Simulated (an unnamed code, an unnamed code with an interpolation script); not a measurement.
# Cs2HfF6 (P-3m1): quasiparticle bands by Wannier interpolation, part 2 of 3

Wanted: quasiparticle gap and band widths of Cs2HfF6 (P-3m1) over the whole zone.

unnamed code; LDA, Wannier functions and G0W0, plane waves, PAW. Known limits of the many-body steps: not at the basis limit; no spin-orbit coupling.

So far. Step 2 (LDA bands): The gap is indirect, with the least direct gap 0.02 eV higher. The pressure of -5 GPa says that this functional would shrink the cell; it is kept.

## 3. Wannier functions (Cs:6s F:2p Hf:5d) on 12×12×8

Localised functions give a small Hamiltonian that interpolates between mesh points at no cost.

This step: maximally localised Wannier functions, LDA, plane waves, PAW; PAW set soft_1.

input.yaml reads:

```yaml
crystal:
  lattice:
    - [6.39, 0.0, 0.0]
    - [-3.195, 5.5339023302, 0.0]
    - [0.0, 0.0, 5.0]
  atoms:
    - { symbol: Cs, position: [0.3333333333, 0.6666666667, 0.692] }
    - { symbol: Cs, position: [0.6666666667, 0.3333333333, 0.308] }
    - { symbol: Hf, position: [0.0, 0.0, 0.0] }
    - { symbol: F, position: [0.16, 0.84, 0.198] }
    - { symbol: F, position: [0.16, 0.32, 0.198] }
    - { symbol: F, position: [0.68, 0.84, 0.198] }
    - { symbol: F, position: [0.84, 0.16, 0.802] }
    - { symbol: F, position: [0.32, 0.16, 0.802] }
    - { symbol: F, position: [0.84, 0.68, 0.802] }
kpoints:
  mp_grid: { grid: [6, 6, 4] }
hamiltonian:
  xc: lda
  pseudopotentials: { kind: paw, paw: { folder: soft_1 }, xc_functional: pbe }
scf:
  occupations: { method: fixed }
  n_extra_bands: 94
output:
  wannier:
    kmesh: [12, 12, 8]
    projections:
      - { species: Cs, l: s, shell: 6 }
      - { species: F, l: p, shell: 2 }
      - { species: Hf, l: d, shell: 5 }
    minimise: true
    write_hr: true
    seedname: w
    conv_tol: 1.0e-06
    max_iter: 20000
    stability_check: false
    disentanglement:
      window: [-0.63, 16.23]
      frozen_window: [-0.63, 10.84]
      conv_tol: 1.0e-08
```

Started as:

```
> dft run input.yaml --threads 2 --pin off --max-ram 92160MiB --backend cuda --events-out ev --progress --plain --runs-dir out --devices 1 --max-vram 13GiB
```

Numbers of over 12 decimals in the logs are rounded to 6 here.

The program printed:

```text
[...]
GPUs: using 1 of 1 available (devices: 1).
[...]
GPU FFT provider: cuFFT
GPU libraries: cuBLAS 13.8.2, cuFFT 12.4.0, cuSOLVER 12.3.4
Crystal: 9 atoms, lattice volume = 176.808 Å³
Basis set: ecut = 420 eV, 3485 PW (Γ)
Bands: 137, of which v1, the nominal top of the filled ones, is band 43 counted from 1 (42 counted from 0)
Symmetry: 12 space group operations
[...]
k-points: 24 of 144
[...]
GPU buffer pool allocated for 72900 grid points (all kernels)
[...]
SCF iter   1: F=—  HF=-31283.658021 eV  |F-HF|=—  |Δ(HF+E_count)|=         —  Δρ=2.22e-1  dr2=9.51e1  ethr=3.10e-3  ⟨swp⟩=4.7  Hψ=11253  notcnv=0  defer=2183
[...]
SCF iter  11: F=-31264.026257 eV  HF=-31264.026257 eV  |F-HF|=2.33e-10  |Δ(HF+E_count)|=   1.07e-9  Δρ=6.11e-7  dr2=5.89e-10  ethr=3.30e-11  ⟨swp⟩=1.0  Hψ=5208  notcnv=0
SCF 1 converged in 11 iterations: F = -31264.026257 eV  dr2 = 5.89e-10
[...]
NSCF: frozen V_eff on 24 k-points
the band table was solved once the SCF had ended and its energy, with any forces and stress, was formed, with the checks that follow a solve (11251 applications of the Hamiltonian). They found nothing against the state; the energy, forces and stress were not computed again (output.eigenvalues in the input reference)
[...]
the Wannier pass solved 134 of the 1152 points of its mesh, and has the states at the others by symmetry: states obtained by the crystal's operations at points that were solved too leave a residual of 3.42e-13 eV (read by the count's bands and the next), within 1.11e-5 eV
SCF converged after 11 iterations
Free energy (F): -31264.026257 eV
[...]
Internal energy: -31264.026257 eV  (E = F + TS)
E sigma→0 (E₀):  -31264.026257 eV
Fermi energy:    1.852688 eV
[...]
--- Band table (eV; the first three rows and the last of 24) ---
  k-point 0: bands = [... 39 lower, 1.7861, 1.7861, 1.8126, 1.8318, 8.2371, 9.1901, 9.1901, 9.6121, ... 90 higher]
  k-point 1: bands = [... 39 lower, 1.6853, 1.7759, 1.7759, 1.7957, 8.6031, 9.2448, 9.2448, 10.0140, ... 90 higher]
  k-point 2: bands = [... 39 lower, 1.6972, 1.7278, 1.7278, 1.7563, 8.9854, 9.2996, 9.2996, 10.5566, ... 90 higher]
  k-point 23: bands = [... 39 lower, 1.6133, 1.7423, 1.7477, 1.7477, 9.0990, 9.3895, 9.3895, 11.1969, ... 90 higher]
Wannier search: line search 1 of at most 20000: gauge-dependent spread (as the search counts it) 48.5028551 Å², largest recent change 9.8e0 Å² against conv_tol 1.0e-6 Å², 0 stops escaped
[...]
WARN: <dir> 2600 periodic images of 2576 elements of H(R) lie 4.88e-4 to 1.95e-3 Å beyond their element's nearest image, near the 9.77e-4 Å window within which an element is shared among its images; whether they share it moves the interpolated H(k) by 1.3e-3 eV (Frobenius norm, root mean square over the Brillouin zone); at the model's own mesh points H(k) does not change
```

Wall time 2.5 min (1 × NVIDIA H100 80GB HBM3 (shared by 6 runs) with 2 threads of AMD EPYC 7R13 (Zen 3), shared host); peak memory 4 GiB; 3.4 min of CPU time.

This step gave:

| Item | Value |
| --- | --- |
| gauge-invariant spread | 49.71 Å² |
| diagonal spread | 0.3094 Å² |
| off-diagonal spread | 2.154 Å² |
| total spread | 52.18 Å² |
| least projectability | 1.87e-6 |
| localisation steps | 124 |
| disentanglement steps | 8095 |
| r.m.s. interpolation error | 1.50e-4 eV |
| r.m.s. error near the gap | 1.61e-4 eV |

Near the gap the model misses directly solved bands by 0.2 meV r.m.s. and by 5 meV at most in the window tested. This tests the starting bands, not the corrections carried with them.

Wannier functions, by row:

| function | x (Å) | y (Å) | z (Å) | spread (Å²) | nearest atom | distance (Å) |
| --- | --- | --- | --- | --- | --- | --- |
| 1 | 3.177 | 5.544 | 2.98 | 9.654 | Hf3 | 2.02 |
| 2 | 3.178 | 1.855 | 1.572 | 10.21 | Cs2 | 0.038 |
| 3 | -1.583 | 4.603 | 1.111 | 1.369 | F4 | 0.151 |
| 4 | -1.673 | 4.655 | 1.005 | 1.233 | F4 | 0.02 |
| 5 | -1.604 | 4.615 | 0.89 | 1.012 | F4 | 0.12 |
| 6 | 0 | 1.861 | 1.111 | 1.369 | F5 | 0.151 |
| 7 | 0 | 1.758 | 1.005 | 1.234 | F5 | 0.02 |
| 8 | 0 | 1.837 | 0.89 | 1.012 | F5 | 0.12 |
| 9 | 1.583 | 4.603 | 1.111 | 1.369 | F6 | 0.151 |
| 10 | 1.673 | 4.655 | 1.005 | 1.234 | F6 | 0.02 |
| 11 | 1.604 | 4.615 | 0.89 | 1.012 | F6 | 0.12 |
| 12 | 4.799 | 0.918 | 4.117 | 1.043 | F7 | 0.126 |
| 13 | 4.864 | 0.881 | 3.993 | 1.271 | F7 | 0.019 |
| 14 | 4.776 | 0.932 | 3.886 | 1.357 | F7 | 0.155 |
| 15 | 1.591 | 0.918 | 4.117 | 1.042 | F8 | 0.125 |
| 16 | 1.526 | 0.881 | 3.993 | 1.271 | F8 | 0.019 |
| 17 | 1.614 | 0.932 | 3.887 | 1.355 | F8 | 0.154 |
| 18 | 3.195 | 3.671 | 3.887 | 1.355 | F9 | 0.154 |
| 19 | 3.195 | 3.772 | 3.993 | 1.271 | F9 | 0.019 |
| 20 | 3.195 | 3.697 | 4.117 | 1.042 | F9 | 0.125 |
| 21 | -0.001 | -0.001 | 0.042 | 2.213 | Hf3 | 0.042 |
| 22 | 0.001 | -0.003 | -0.009 | 2.031 | Hf3 | 0.009 |
| 23 | 0 | 0.004 | -0.009 | 2.037 | Hf3 | 0.01 |
| 24 | 0 | -0.003 | 0.01 | 2.088 | Hf3 | 0.01 |
| 25 | 0 | 0.003 | 0.01 | 2.094 | Hf3 | 0.01 |

Frozen up to 8.98 eV; above it the model need not follow the bands. Electronic bands along the path, in eV, zero at the valence-band top:

| point | band 40 | band 41 | band 42 | band 43 | band 44 | band 45 | band 46 | band 47 |
| --- | --- | --- | --- | --- | --- | --- | --- | --- |
| Γ | -0.07 | -0.07 | -0.04 | -0.02 | 6.38 | 7.34 | 7.34 | 7.76 |
| halfway | -0.18 | -0.08 | -0.06 | -0.01 | 6.59 | 7.41 | 7.47 | 8.16 |
| M | -0.15 | -0.15 | -0.11 | -0.11 | 6.73 | 7.49 | 7.60 | 9.10 |
| halfway | -0.20 | -0.13 | -0.11 | -0.10 | 6.73 | 7.51 | 7.59 | 9.12 |
| K | -0.24 | -0.12 | -0.12 | -0.11 | 6.74 | 7.56 | 7.56 | 9.15 |
| halfway | -0.18 | -0.10 | -0.08 | -0.02 | 6.63 | 7.44 | 7.49 | 8.30 |
| Γ | -0.07 | -0.07 | -0.04 | -0.02 | 6.38 | 7.34 | 7.34 | 7.76 |
| halfway | -0.17 | -0.08 | -0.08 | -0.06 | 6.75 | 7.39 | 7.39 | 8.16 |
| A | -0.16 | -0.13 | -0.13 | -0.10 | 7.13 | 7.44 | 7.44 | 8.70 |
| halfway | -0.18 | -0.14 | -0.13 | -0.07 | 7.17 | 7.46 | 7.51 | 8.83 |
| L | -0.21 | -0.18 | -0.15 | -0.04 | 7.21 | 7.49 | 7.56 | 9.16 |
| halfway | -0.20 | -0.16 | -0.14 | -0.06 | 7.23 | 7.50 | 7.56 | 9.27 |
| H | -0.24 | -0.11 | -0.11 | -0.11 | 7.24 | 7.53 | 7.53 | 9.42 |
| halfway | -0.18 | -0.15 | -0.10 | -0.09 | 7.18 | 7.47 | 7.52 | 8.89 |
| A | -0.16 | -0.13 | -0.13 | -0.10 | 7.13 | 7.44 | 7.44 | 8.70 |
| jump to L | -0.21 | -0.18 | -0.15 | -0.04 | 7.21 | 7.49 | 7.56 | 9.16 |
| halfway | -0.23 | -0.11 | -0.08 | -0.07 | 6.94 | 7.49 | 7.58 | 8.97 |
| M | -0.15 | -0.15 | -0.11 | -0.11 | 6.73 | 7.49 | 7.60 | 9.10 |
| jump to H | -0.24 | -0.11 | -0.11 | -0.11 | 7.24 | 7.53 | 7.53 | 9.42 |
| halfway | -0.25 | -0.12 | -0.10 | -0.10 | 6.96 | 7.55 | 7.55 | 9.21 |
| K | -0.24 | -0.12 | -0.12 | -0.11 | 6.74 | 7.56 | 7.56 | 9.15 |

The same for Kohn-Sham, solved directly:

| point | band 40 | band 41 | band 42 | band 43 | band 44 | band 45 | band 46 | band 47 |
| --- | --- | --- | --- | --- | --- | --- | --- | --- |
| Γ | -0.07 | -0.07 | -0.04 | -0.02 | 6.38 | 7.34 | 7.34 | 7.76 |
| M | -0.15 | -0.15 | -0.11 | -0.11 | 6.73 | 7.49 | 7.60 | 9.06 |
| K | -0.24 | -0.12 | -0.12 | -0.11 | 6.74 | 7.56 | 7.56 | 9.02 |
| Γ | -0.07 | -0.07 | -0.04 | -0.02 | 6.38 | 7.34 | 7.34 | 7.76 |
| A | -0.16 | -0.13 | -0.13 | -0.10 | 7.13 | 7.44 | 7.44 | 8.70 |
| L | -0.21 | -0.18 | -0.15 | -0.04 | 7.22 | 7.49 | 7.56 | 9.07 |
| H | -0.24 | -0.11 | -0.11 | -0.11 | 7.24 | 7.53 | 7.53 | 9.34 |
| A | -0.16 | -0.13 | -0.13 | -0.10 | 7.13 | 7.44 | 7.44 | 8.70 |
| L | -0.21 | -0.18 | -0.15 | -0.04 | 7.22 | 7.49 | 7.56 | 9.07 |
| M | -0.15 | -0.15 | -0.11 | -0.11 | 6.73 | 7.49 | 7.60 | 9.06 |
| H | -0.24 | -0.11 | -0.11 | -0.11 | 7.24 | 7.53 | 7.53 | 9.34 |
| K | -0.24 | -0.12 | -0.12 | -0.11 | 6.74 | 7.56 | 7.56 | 9.02 |

## 4. G0W0 at every point of the mesh: 6×6×4 mesh, 737 empty bands, screening to 150 eV, PAW set soft_1 files

Now the one-shot GW correction: screening in the RPA, then the self-energy of the levels asked for.

This step: G0W0 on LDA, plane waves, PAW; PAW set soft_1.

input.yaml, the sections that differ from step 3:

```yaml
scf:
  occupations: { method: fixed }
gw:
  n_empty_bands: 737
  ecut_chi: 150.0
  qp_bands: [v18, c4]
  screening: { model: contour_deformation }
# crystal, kpoints, hamiltonian: as in step 3
# output: removed
```

The program printed:

```text
GPUs: using 1 of 1 available (devices: 1).
[...]
GPU FFT provider: cuFFT
GPU libraries: cuBLAS 13.8.2, cuFFT 12.4.0, cuSOLVER 12.3.4
Crystal: 9 atoms, lattice volume = 176.808 Å³
Basis set: ecut = 420 eV, 3485 PW (Γ)
Bands: 52, of which v1, the nominal top of the filled ones, is band 43 counted from 1 (42 counted from 0)
Symmetry: 12 space group operations
[...]
k-points: 24 of 144
[...]
GPU buffer pool allocated for 72900 grid points (all kernels)
[...]
SCF iter   1: F=—  HF=-31283.656414 eV  |F-HF|=—  |Δ(HF+E_count)|=         —  Δρ=2.21e-1  dr2=9.48e1  ethr=3.10e-3  ⟨swp⟩=4.0  Hψ=4225  notcnv=0  defer=146
[...]
SCF iter  11: F=-31264.026257 eV  HF=-31264.026257 eV  |F-HF|=4.66e-10  |Δ(HF+E_count)|=   2.52e-8  Δρ=1.32e-6  dr2=4.00e-9  ethr=1.16e-10  ⟨swp⟩=12.0  Hψ=4916  notcnv=0
SCF 1 converged in 11 iterations: F = -31264.026257 eV  dr2 = 4.00e-9
[...]
NSCF: frozen V_eff on 24 k-points, pencils in batches of 32, up to order 208
[...]
G₀W₀ screening: q 1/24
[... further progress lines ...]
SCF converged after 11 iterations
Free energy (F): -31264.026257 eV
[...]
Internal energy: -31264.026257 eV  (E = F + TS)
E sigma→0 (E₀):  -31264.026257 eV
Fermi energy:    1.852681 eV
[...]
--- Band table (eV; the first three rows and the last of 24) ---
  k-point 0: bands = [... 39 lower, 1.7861, 1.7861, 1.8126, 1.8318, 8.2371, 9.1901, 9.1901, 9.6121, ... 5 higher]
  k-point 1: bands = [... 39 lower, 1.6853, 1.7759, 1.7759, 1.7957, 8.6032, 9.2448, 9.2448, 10.0140, ... 5 higher]
  k-point 2: bands = [... 39 lower, 1.6971, 1.7278, 1.7278, 1.7563, 8.9854, 9.2996, 9.2996, 10.5566, ... 5 higher]
  k-point 23: bands = [... 39 lower, 1.6132, 1.7423, 1.7477, 1.7477, 9.0990, 9.3896, 9.3896, 11.1969, ... 5 higher]
--- G₀W₀: contour deformation, 6 samples at zero and on the imaginary axis and 2 off it, 144 q-points, 737 empty bands' worth ---
  eigenvalues of the whole cell's RPA ε∞ on this k-mesh (on a slab, of 1 + 4πα/V) = 2.1843, 2.3214, 2.3214; static W/v taken at q = 0 is 0.446044
  bands read: the sum over 780 bands ends inside a degenerate multiplet in 4 slots, whose members it reads at an even weight; the widest, k=1: bands 780 to 781 (counted from 1) at 1/2 each
    ik  band        ε_KS         Σx   Σc(E_QP)       V_xc       Z   E_QP_lin       E_QP  E_QP is
     0    26     -0.4765   -28.7517     5.4049   -21.3991  0.7675    -2.4849    -2.4242  root
     0    27     -0.2991   -30.0250     5.6241   -22.5169  0.7623    -2.2403    -2.1831  root
     0    28     -0.2991   -30.0250     5.6241   -22.5169  0.7623    -2.2403    -2.1831  root
     0    29      0.3859   -27.2884     4.7542   -20.6124  0.7786    -1.5905    -1.5359  root
     0    30      0.4930   -28.0173     4.8229   -21.3016  0.7779    -1.4510    -1.3998  root
     0    31      0.4930   -28.0173     4.8229   -21.3016  0.7779    -1.4510    -1.3998  root
     0    32      0.6897   -30.1658     5.6165   -22.6217  0.7692    -1.2933    -1.2378  root
     0    33      0.6897   -30.1658     5.6165   -22.6217  0.7692    -1.2933    -1.2378  root
     0    34      0.7159   -30.1569     5.4788   -22.7271  0.7747    -1.2879    -1.2351  root
     0    35      1.0631   -30.6001     5.8248   -22.8679  0.7640    -0.8991    -0.8443  root
     0    36      1.2829   -30.8049     5.6440   -23.2602  0.7703    -0.6673    -0.6178  root
     0    37      1.2829   -30.8049     5.6440   -23.2602  0.7703    -0.6673    -0.6178  root
     0    38      1.7105   -31.1859     5.4140   -23.9229  0.7777    -0.1803    -0.1384  root
     0    39      1.7105   -31.1859     5.4140   -23.9229  0.7777    -0.1803    -0.1384  root
[...]
23    43      1.7477   -31.2213     5.7504   -23.6203  0.7690    -0.1483    -0.1029  root
    23    44      9.0990   -12.2332    -4.2593   -18.7558  0.8329    11.4099    11.3623  root
    23    45      9.3896   -12.9338    -4.1411   -19.3572  0.8345    11.7158    11.6719  root
    23    46      9.3896   -12.9338    -4.1411   -19.3572  0.8345    11.7158    11.6719  root
    23    47     11.1969    -6.3185    -3.2471   -11.1659  0.8640    12.8146    12.7972  root
```

Run time: 11 min. Hardware: 1 × NVIDIA H100 80GB HBM3 (shared by 6 runs) with 2 threads; peak memory 3.3 GiB.

Numbers from this step:

```
bands summed                                 : 780
RPA ε∞ on this mesh (eigenvalues)            : 2.184, 2.321, 2.321
plane waves in the screening matrix          : 729
q-points in the mesh                         : 144
G0W0 gap on the mesh                         : 10.07 eV
k of the valence top                         : 0, 0.1667, 0
k of the conduction bottom                   : 0, 0, 0
starting gap on the mesh                     : 6.384 eV
Z at the valence top                         : 0.7750
Z at the conduction bottom                   : 0.8562
least direct G0W0 gap on the computed points : 10.10 eV
```

The gap on the mesh goes from 6.38 eV to 10.07 eV, a correction of +3.68 eV. Between the two edge states, bare exchange in place of the xc potential would open the gap by 12.75 eV, and correlation takes back 9.07 eV.

## 5. Interpolating the corrections

A script adds the corrections, carried to the Wannier functions and back, to the LDA levels, along the path and on a 13×13×13 mesh.

```
G0W0 gap over the zone     : 10.07 eV
conduction bottom at       : Γ
starting gap over the zone : 6.382 eV
least direct G0W0 gap      : 10.10 eV
G0W0 gap on the mesh       : 10.07 eV
valence width, start       : 2.334 eV
valence width, G0W0        : 2.449 eV
gap by a rigid shift       : 10.07 eV
```

Levels solved directly plus the interpolated quasiparticle correction. Limits: finite bands, cutoff and mesh; no spin-orbit coupling. Quasiparticle bands along the path, in eV, zero at the valence-band top of each set:

| point | band 40 | band 41 | band 42 | band 43 | band 44 | band 45 | band 46 |
| --- | --- | --- | --- | --- | --- | --- | --- |
| Γ | -0.08 | -0.08 | -0.04 | -0.04 | 10.07 | 11.37 | 11.37 |
| halfway | -0.21 | -0.10 | -0.08 | -0.01 | 10.41 | 11.47 | 11.55 |
| M | -0.17 | -0.17 | -0.13 | -0.12 | 10.65 | 11.58 | 11.74 |
| halfway | -0.23 | -0.15 | -0.13 | -0.12 | 10.65 | 11.62 | 11.73 |
| K | -0.27 | -0.13 | -0.13 | -0.13 | 10.66 | 11.70 | 11.70 |
| halfway | -0.21 | -0.11 | -0.10 | -0.02 | 10.48 | 11.51 | 11.58 |
| Γ | -0.08 | -0.08 | -0.04 | -0.04 | 10.07 | 11.37 | 11.37 |
| halfway | -0.20 | -0.09 | -0.09 | -0.08 | 10.60 | 11.45 | 11.45 |
| A | -0.19 | -0.15 | -0.15 | -0.12 | 11.18 | 11.52 | 11.52 |
| halfway | -0.21 | -0.16 | -0.16 | -0.08 | 11.23 | 11.54 | 11.61 |
| L | -0.24 | -0.20 | -0.18 | -0.05 | 11.29 | 11.59 | 11.68 |
| halfway | -0.23 | -0.19 | -0.16 | -0.07 | 11.32 | 11.61 | 11.68 |
| H | -0.28 | -0.14 | -0.13 | -0.13 | 11.34 | 11.65 | 11.65 |
| halfway | -0.21 | -0.18 | -0.12 | -0.10 | 11.25 | 11.55 | 11.63 |
| A | -0.19 | -0.15 | -0.15 | -0.12 | 11.18 | 11.52 | 11.52 |
| jump to L | -0.24 | -0.20 | -0.18 | -0.05 | 11.29 | 11.59 | 11.68 |
| halfway | -0.27 | -0.14 | -0.10 | -0.09 | 10.92 | 11.60 | 11.71 |
| M | -0.17 | -0.17 | -0.13 | -0.12 | 10.65 | 11.58 | 11.74 |
| jump to H | -0.28 | -0.14 | -0.13 | -0.13 | 11.34 | 11.65 | 11.65 |
| halfway | -0.28 | -0.15 | -0.11 | -0.11 | 10.95 | 11.68 | 11.68 |
| K | -0.27 | -0.13 | -0.13 | -0.13 | 10.66 | 11.70 | 11.70 |

The same for LDA:

| point | band 40 | band 41 | band 42 | band 43 | band 44 | band 45 | band 46 |
| --- | --- | --- | --- | --- | --- | --- | --- |
| Γ | -0.07 | -0.07 | -0.04 | -0.02 | 6.38 | 7.34 | 7.34 |
| M | -0.15 | -0.15 | -0.11 | -0.11 | 6.73 | 7.49 | 7.60 |
| K | -0.24 | -0.12 | -0.12 | -0.11 | 6.74 | 7.56 | 7.56 |
| Γ | -0.07 | -0.07 | -0.04 | -0.02 | 6.38 | 7.34 | 7.34 |
| A | -0.16 | -0.13 | -0.13 | -0.10 | 7.13 | 7.44 | 7.44 |
| L | -0.21 | -0.18 | -0.15 | -0.04 | 7.22 | 7.49 | 7.56 |
| H | -0.24 | -0.11 | -0.11 | -0.11 | 7.24 | 7.53 | 7.53 |
| A | -0.16 | -0.13 | -0.13 | -0.10 | 7.13 | 7.44 | 7.44 |
| L | -0.21 | -0.18 | -0.15 | -0.04 | 7.22 | 7.49 | 7.56 |
| M | -0.15 | -0.15 | -0.11 | -0.11 | 6.73 | 7.49 | 7.60 |
| H | -0.24 | -0.11 | -0.11 | -0.11 | 7.24 | 7.53 | 7.53 |
| K | -0.24 | -0.12 | -0.12 | -0.11 | 6.74 | 7.56 | 7.56 |

Minima of the lowest conduction band, from levels solved directly at the displaced points, plus the interpolated correction; masses are left empty at degenerate points, on flat bands and where the interpolated correction rules the curvature; G0W0 masses are rough. Conduction valleys, by row:

| point | k (reciprocal lattice) | valleys in the zone | G0W0 level above the valence top (eV) | LDA level above the valence top (eV) | G0W0 principal masses (m_e) | LDA principal masses (m_e) |
| --- | --- | --- | --- | --- | --- | --- |
| Γ | 0.000 0.000 0.000 | 1 | 10.07 | 6.382 | 0.530 0.614 0.624 | 0.816 0.999 1.000 |

[end of part 2 of 3]

[Paths, hosts, dates, memory and timing lines, banners, echoed tables and standing remarks are left out of the program output.]

[Logs are printed without paths, hosts, clocks, repeated set-up lines and the standing remarks that a program may print on its own settings, such as how far it seeks lower states.]

[Runs of the session that timed out or met a known fault of the program may be left out.]

[Hosts, paths, dates, database ids (printed as entryN), source tags and the programs' standing remarks are cut or masked in the printed files.]
